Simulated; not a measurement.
# The substitutional impurity Zr_La in LaOF (P4/nmm) at charge +1, part 2 of 2

Aim: the structure, spin and electronic states of Zr_La in LaOF (P4/nmm) with charge +1. The model is a cell of 24 host atoms with 1 La taken out and 1 Zr put in.

Plane-wave PAW DFT, r2SCAN; relaxation and single points of a defect supercell at fixed charge in a uniform background.

So far: The structure; Geometry, r2SCAN.

## 3. Single point on the relaxed structure

Level of this step: plane-wave PAW DFT, r2SCAN; single point of a charged defect supercell on the structure relaxed with r2SCAN.

The relaxed structure is kept and the sampling changed to a 2×2×2 shifted mesh. This run also reports how far each state near the gap is spread.

The sampling is now a 2×2×2 shifted mesh.

qp1.point/input.yaml

```yaml
crystal:
  checkpoint: "../qp1.relax.run"
  host: checkpoint
total_charge: 1
basis:
  ecutwfc: 500
  xc_grid: 2
hamiltonian:
  xc: r2scan
kpoints:
  mp_grid: { grid: [2, 2, 2], shift: [0.5, 0.5, 0.5] }
scf:
  occupations: { method: fermi_dirac, width: 0.01 }
  max_iter: 100
output:
  forces: true
  eigenvalues: true
  charged_corrections:
    epsilon: [3.78, 3.78, 3.33]
    static_epsilon: [17.99, 17.99, 12.96]
    defect_position: [0.357853, 0.607853, 0.25]
  eigenstates: { localisation: true }
  populations: true
  band_densities: [{ bands: [v1, v1] }, { bands: [c1, c1] }]
  write_density: true
  write_potential: true
  volumetric_format: npy
  elf: true
checkpoint:
  read: "../qp1.relax.run"
  write: "../qp1.point.run"
  compress: false
  write_wavefunctions: false
  write_every: 100000
```

The run is started by

```
$ dft run input.yaml --threads 4 --pin off --max-ram 13189MiB --backend cpu --events-out ev --progress --plain --runs-dir out
```

Numbers of over 12 decimals in the logs are rounded to 6 here.

What it wrote:

```text
[...]
Warning: the atoms were moved onto the symmetric positions of the space group found under crystal.symmetry.tolerance 1.0e-5 (fractional; [...]
Warning: checkpoint.read: the run can stay near the saved state's solution: 15 site(s) moved relative to the saved geometry (max |Δs| = 6.573e-6 fractional); [...]
crystal.checkpoint: the structure is that of <dir>, a `relax` run, at its step 17: its result, under r2scan at a charge of 1 e; 24 atoms read, 0 with a starting moment; crystal.structure_sha256 for this input is
La: projections on atomic orbitals take those of the free atom [Kr 4d10] 4f0 5s2 5p6 5d1 6s2, of charge +0.00 (hamiltonian.pseudopotentials.projection_atoms); the dataset's partial waves leave at most 1.9e-5 of an orbital's norm unspanned inside its sphere
[...]
Crystal: 24 atoms, lattice volume = 387.280 Å³
Basis set: ecut = 500 eV, 9809 PW (Γ), exchange–correlation on 120×120×120 points (8 copies of the dense FFT grid, shifted against one another)
Bands: 120, of which v1, the nominal top of the filled ones, is band 96 counted from 1 (95 counted from 0)
Symmetry: 2 space group operations
[...]
k-points: 4 of 8 (time reversal used)
[...]
SCF iter   7: F=-59139.458803 eV  HF=-59139.458803 eV  |F-HF|=1.70e-8  |Δ(HF+E_count)|=   1.88e-7  Δρ=4.14e-6  dr2=5.06e-8  dr2_τ=4.89e-9  ethr=5.21e-11  ⟨swp⟩=17.5  Hψ=3850  notcnv=0
SCF 1 converged in 7 iterations: F = -59139.458803 eV  dr2 = 5.06e-8
[...]
SCF converged after 7 iterations
Free energy (F): -59139.458803 eV
[...]
Internal energy: -59139.458803 eV  (E = F + TS)
E sigma→0 (E₀):  -59139.458803 eV
Fermi energy:    9.880087 eV
[...]
--- Forces (eV/Å), atoms counted from 1 ---
  atom   1  La    -0.00006040     0.00000000    -0.03951784
  atom   2  Zr     0.00020191     0.00000000    -0.26055022
  [... 5 atoms left out ...]
  atom   8  La    -0.00529795    -0.02538088    -0.06718987
  atom   9  O      0.04142032     0.00000000     0.19298170
  atom  10  O     -0.04179051     0.00000000     0.19302486
  [... 3 atoms left out ...]
  atom  14  O      0.00035522     0.00970559     0.08594786
  [... 1 atom left out ...]
  atom  16  O      0.00035522    -0.00970559     0.08594786
  [... 1 atom left out ...]
  atom  18  F     -0.00011982     0.01972918     0.03765392
  [... 1 atom left out ...]
  atom  20  F     -0.00011982    -0.01972918     0.03765392
  [... 2 atoms left out ...]
  atom  23  F      0.02161971     0.00000000    -0.03194241
  atom  24  F     -0.02139034     0.00000000    -0.03208632
  max |Σ_I F_I| component: 6.57e-3 eV/Å
[...]
F Makov-Payne    = n/a  (the rows are of the electrons' constant alone; dft place-levels tells what screens the charge)
[...]
--- Band table (eV) ---
[...]
[... further k-points left out ...]
--- Löwdin populations: 24 sites ---
  site symbol       q [e]
     0     La      9.7979
     1     Zr     10.3159
  [... 5 atoms left out ...]
     7     La      9.8125
     8      O      6.6262
     9      O      6.6262
  [... 3 atoms left out ...]
    13      O      6.6163
  [... 1 atom left out ...]
    15      O      6.6163
  [... 1 atom left out ...]
    17      F      7.5159
  [... 1 atom left out ...]
    19      F      7.5159
  [... 2 atoms left out ...]
    22      F      7.4511
    23      F      7.4511
  spilling = 0.002356 (of n_electrons = 192.000000)
--- Band densities, each state counted as filled ---
  window                                       electrons  max residual (eV)  cut levels
  bands: [v1, v1]                               2.000000             1.8e-9           0
  bands: [c1, c1]                               2.000000             3.5e-4           0
```

Wall time 22 s (4 threads of Arm Neoverse V1, shared host); peak memory 1.6 GiB.

Under r2SCAN at a 2×2×2 shifted mesh the largest force component on this structure is 0.26 eV/Å, so it isn't at rest in these settings.

States next to the filling edge at the first k-point, on the run's own zero (eigenstates.tsv). The participation number counts the atoms that a state is spread over, of 24; bands count from 0.

```csv
spin,band,energy (eV),occupation,participation,largest share on,share
both,90,6.573,2.00,9.9,O12,0.16
both,91,6.574,2.00,9.3,O11,0.17
both,92,7.211,2.00,9.9,O14,0.13
both,93,7.292,2.00,9.8,O14,0.13
both,94,7.358,2.00,8.5,O14,0.17
both,95,7.422,2.00,9.8,O14,0.14
both,96,12.603,0.00,9.4,Zr2,0.27
both,97,12.723,0.00,11.7,Zr2,0.21
both,98,12.744,0.00,16.0,La3,0.11
both,99,12.780,0.00,14.7,La3,0.12
both,100,12.879,0.00,13.6,Zr2,0.14
```

Under r2SCAN at the first k-point of a 2×2×2 shifted mesh, the highest filled state is spread over 10 of 24 atoms, and the lowest empty one, 5.18 eV above it, is spread over 9 of 24 atoms.

Löwdin populations of the atoms near the centre, and their excess over far atoms of the same element, which can also hold differences between inequivalent host sites (the log counts sites from 0):

```csv
atom,distance from the centre (Å),electrons,excess
Zr2,0.24,10.316,-
F18,2.06,7.516,0.054
F20,2.07,7.516,0.054
O10,2.15,6.626,0.054
O9,2.15,6.626,0.054
O14,2.30,6.616,0.044
O16,2.30,6.616,0.044
F23,2.99,7.451,-0.011
```

Smooth density of the highest filled band in the bc plane at fractional x = 0.358, through the centre, with atoms of La and Zr and F within 0.45 Å of it.

Ten steps, logarithmic in the rise over the least value, from '_' (0.00 Å⁻³) to '@' (0.10 Å⁻³), each cell a mean:
```
==::....::--..________________________::--==++
==--..__....________________________..--==++++
==--..__..____________________........--======
--::..::::....______________..::--::..::----==
::..::------::______________::====--....::::::
..::======--..________..::::--====..__..______
::--==----::________..--==------::::--::..____
..--==--::..________..------::--==++++++--....
..----::..__________....::::..--**##%%**--..__
......________________..::....++##@@@@**::____
____________________..::--::::**%%@@%%==______
__________________..::====::::++####==________
________________..::==++==::..==++--__________
______..::..__..::==++++==::..::..____________
____..----::..::==++++==--..__________________
____..----::::::--==----::..__________________
__..::----::..............____________________
..::--==::::::::--::....______________________
::==++----==++****++::..____________________..
::====::==**%%@@%%++::__________......______..
::::....==##@@@@##--____________..::::________
::..__::++##@@%%==______________......____..::
--::..::==****--________________________::----
```
Columns run along b (8.2 Å), rows up along c (8.2 Å). Atoms in or near the plane, at fractional coordinates: La at (0.11, 0.75), Zr at (0.59, 0.25), La at (0.14, 0.25), La at (0.64, 0.75), F at (0.73, 0.07).

Smooth density of the lowest empty band in the bc plane at fractional x = 0.358, through the centre, with atoms of La and Zr and F within 0.45 Å of it.

Ten steps, logarithmic in the rise over the least value, from '0' (0.00 Å⁻³) to '9' (0.25 Å⁻³), each cell a mean:
```
00001333100000000000000
00002432100000000000000
00014421000000000000000
12245310000000012100000
24665210000000344110000
26775210000003664210000
46652100000125764200012
44431000001136532101234
21210000011024101002334
00000000000022000024332
00000000000011000033221
00000000000111001111110
00000100000111023200000
00001100001232255300000
00012101112344675100000
00034321113457764310000
01366421112478887410000
02575200002578997300000
14653100024667974110000
13342100124425642330000
11121001012213313410000
00100133100011002100000
00000243200000000000000
```
Columns run along b (8.2 Å), rows up along c (8.2 Å). Atoms in or near the plane, at fractional coordinates: La at (0.11, 0.75), Zr at (0.59, 0.25), La at (0.14, 0.25), La at (0.64, 0.75), F at (0.73, 0.07).

Valence density in the bc plane at fractional x = 0.358, through the centre, with atoms of La and Zr and F within 0.45 Å of it. It is the smooth field of the valence electrons, not physical close to the nuclei.

Ten even steps from '0' (0.0 e/Å³) to '9' (5.2 e/Å³), each cell a mean:
```
00000000000000000000000
00000000000000000000001
00011100000000000000000
01222200000000122100000
12223200000002232100000
22223100000012222100000
22222000000123222000001
22220000000123321000001
11100000000122110010000
00000000000000000121000
00000000000000001221000
00000000000000001210000
00000000000000001000000
00000000000000011000000
00011100000002442000000
00122210000026762000000
01223210000157761000000
12223200000367630000000
13332100001255200121000
12221001110111002761000
11100012200000016951000
00000012100000014410000
00000010000000011100000
```
Columns run along b (8.2 Å), rows up along c (8.2 Å). Atoms in or near the plane, at fractional coordinates: La at (0.11, 0.75), Zr at (0.59, 0.25), La at (0.14, 0.25), La at (0.64, 0.75), F at (0.73, 0.07).

## 4. A series in cutoff

qp1.s0/input.yaml

```yaml
crystal:
  checkpoint: "../qp1.relax.run"
  host: checkpoint
total_charge: 1
basis:
  ecutwfc: 300
  xc_grid: 2
hamiltonian:
  xc: r2scan
kpoints:
  mp_grid: { grid: [2, 2, 2], shift: [0.5, 0.5, 0.5] }
scf:
  occupations: { method: fermi_dirac, width: 0.01 }
  max_iter: 100
output:
  forces: true
  eigenvalues: true
  charged_corrections:
    epsilon: [3.78, 3.78, 3.33]
    static_epsilon: [17.99, 17.99, 12.96]
    defect_position: [0.357853, 0.607853, 0.25]
checkpoint:
  write: "../qp1.s0.run"
  compress: false
  write_wavefunctions: false
  write_every: 100000
```

Single points on the same structure, on Arm Neoverse V1, shared host:

```csv
setting,threads,energy less the last (eV),largest force (eV/Å),SCF cycles,time,peak memory (GiB)
300,4,8.5246,0.344,10,11 s,0.97
380,4,0.5026,0.248,10,15 s,1.2
460,4,0.1277,0.261,9,18 s,1.5
600,4,0.0354,0.259,10,29 s,2.0
700,4,0.0071,0.259,10,35 s,2.4
800,4,0.0000,0.259,10,42 s,2.9
```

From the caveats of place-levels on the r2SCAN run of this state at a 2×2×2 shifted mesh, each cut to its opening words:

- charge +1: it parts from the run at its places by a charge that spreads by about 1.5 Å along one vector (1 Å or more is wide), by its potential at epsilon [3.78, 3.78, [...]
- charge +1: its alignment with the host at atomic sites is doubtful: the cell is too small to show whether the defect's potential has decayed: take a larger one
- charge +1: its sublattices stand up to 0.1323 Å off the host's, which by the two runs' forces adds about -0.01 eV to its energy against the host's, and moves the band [...]

## 5. Summary of results

| Property | Result |
| --- | --- |
| charge | +1 |
| total moment | none, the run has no spin polarisation |
| energy gained in the first finished relaxation of this state as set up | 2.47 eV, from the randomly displaced start |
| largest displacement from the ideal sites | 0.60 Å |
| neighbours of Zr2 | O 2.04, O 2.04, O 2.18, O 2.18, F 2.24, F 2.24 Å |
| move of Zr2 off its site | 0.25 Å |
| highest filled state at the first k-point | spread over 10 of 24 atoms |
| lowest empty state at the first k-point | 5.18 eV above it, spread over 9 of 24 atoms |

In words: At charge +1 the cell relaxes by 2.47 eV from its start (a figure that depends in part on that start) in its first finished relaxation; after the last one (r2SCAN) atoms stand up to 0.60 Å from the ideal sites; at the first k-point the highest filled state is spread over 10 of 24 atoms and the lowest empty one lies 5.18 eV above it. place-levels (r2SCAN) holds charge +1 at 0 μB, and puts (+1/0) at 4.27 eV above the valence top, with a gap of 5.05 eV. The energy fell by 2.470 eV from the randomly displaced start; against the sites as typed, F20 ends farthest off, by 0.60 Å, once the mean shift is taken out. Against a neutral run at the same places, place-levels reads the difference in charge as wide (1.52 Å where it is widest against the cell, wide from 1.00 Å); the carrier so read can be that of either run. Keep in mind: the images are only 8.2 Å apart; r2SCAN makes the gap too small and tends to spread out bound carriers; spin–orbit coupling, which can matter with heavy atoms, is left out; force components of up to 0.26 eV/Å remain in a run at the final settings.

[Logs are printed without paths, hosts, clocks, repeated set-up lines and the standing remarks that a program may print on its own settings, such as how far it seeks lower states.]

[Hosts, paths, dates, database ids (printed as entryN), source tags and the programs' standing remarks are cut or masked in the printed files.]

[A defect's name tells the site on which it was built; relaxed atoms can leave that site.]

[For some hosts the program warned that the k-mesh of the response run may be too coarse for force constants and the static dielectric constant; such warnings are not shown here.]
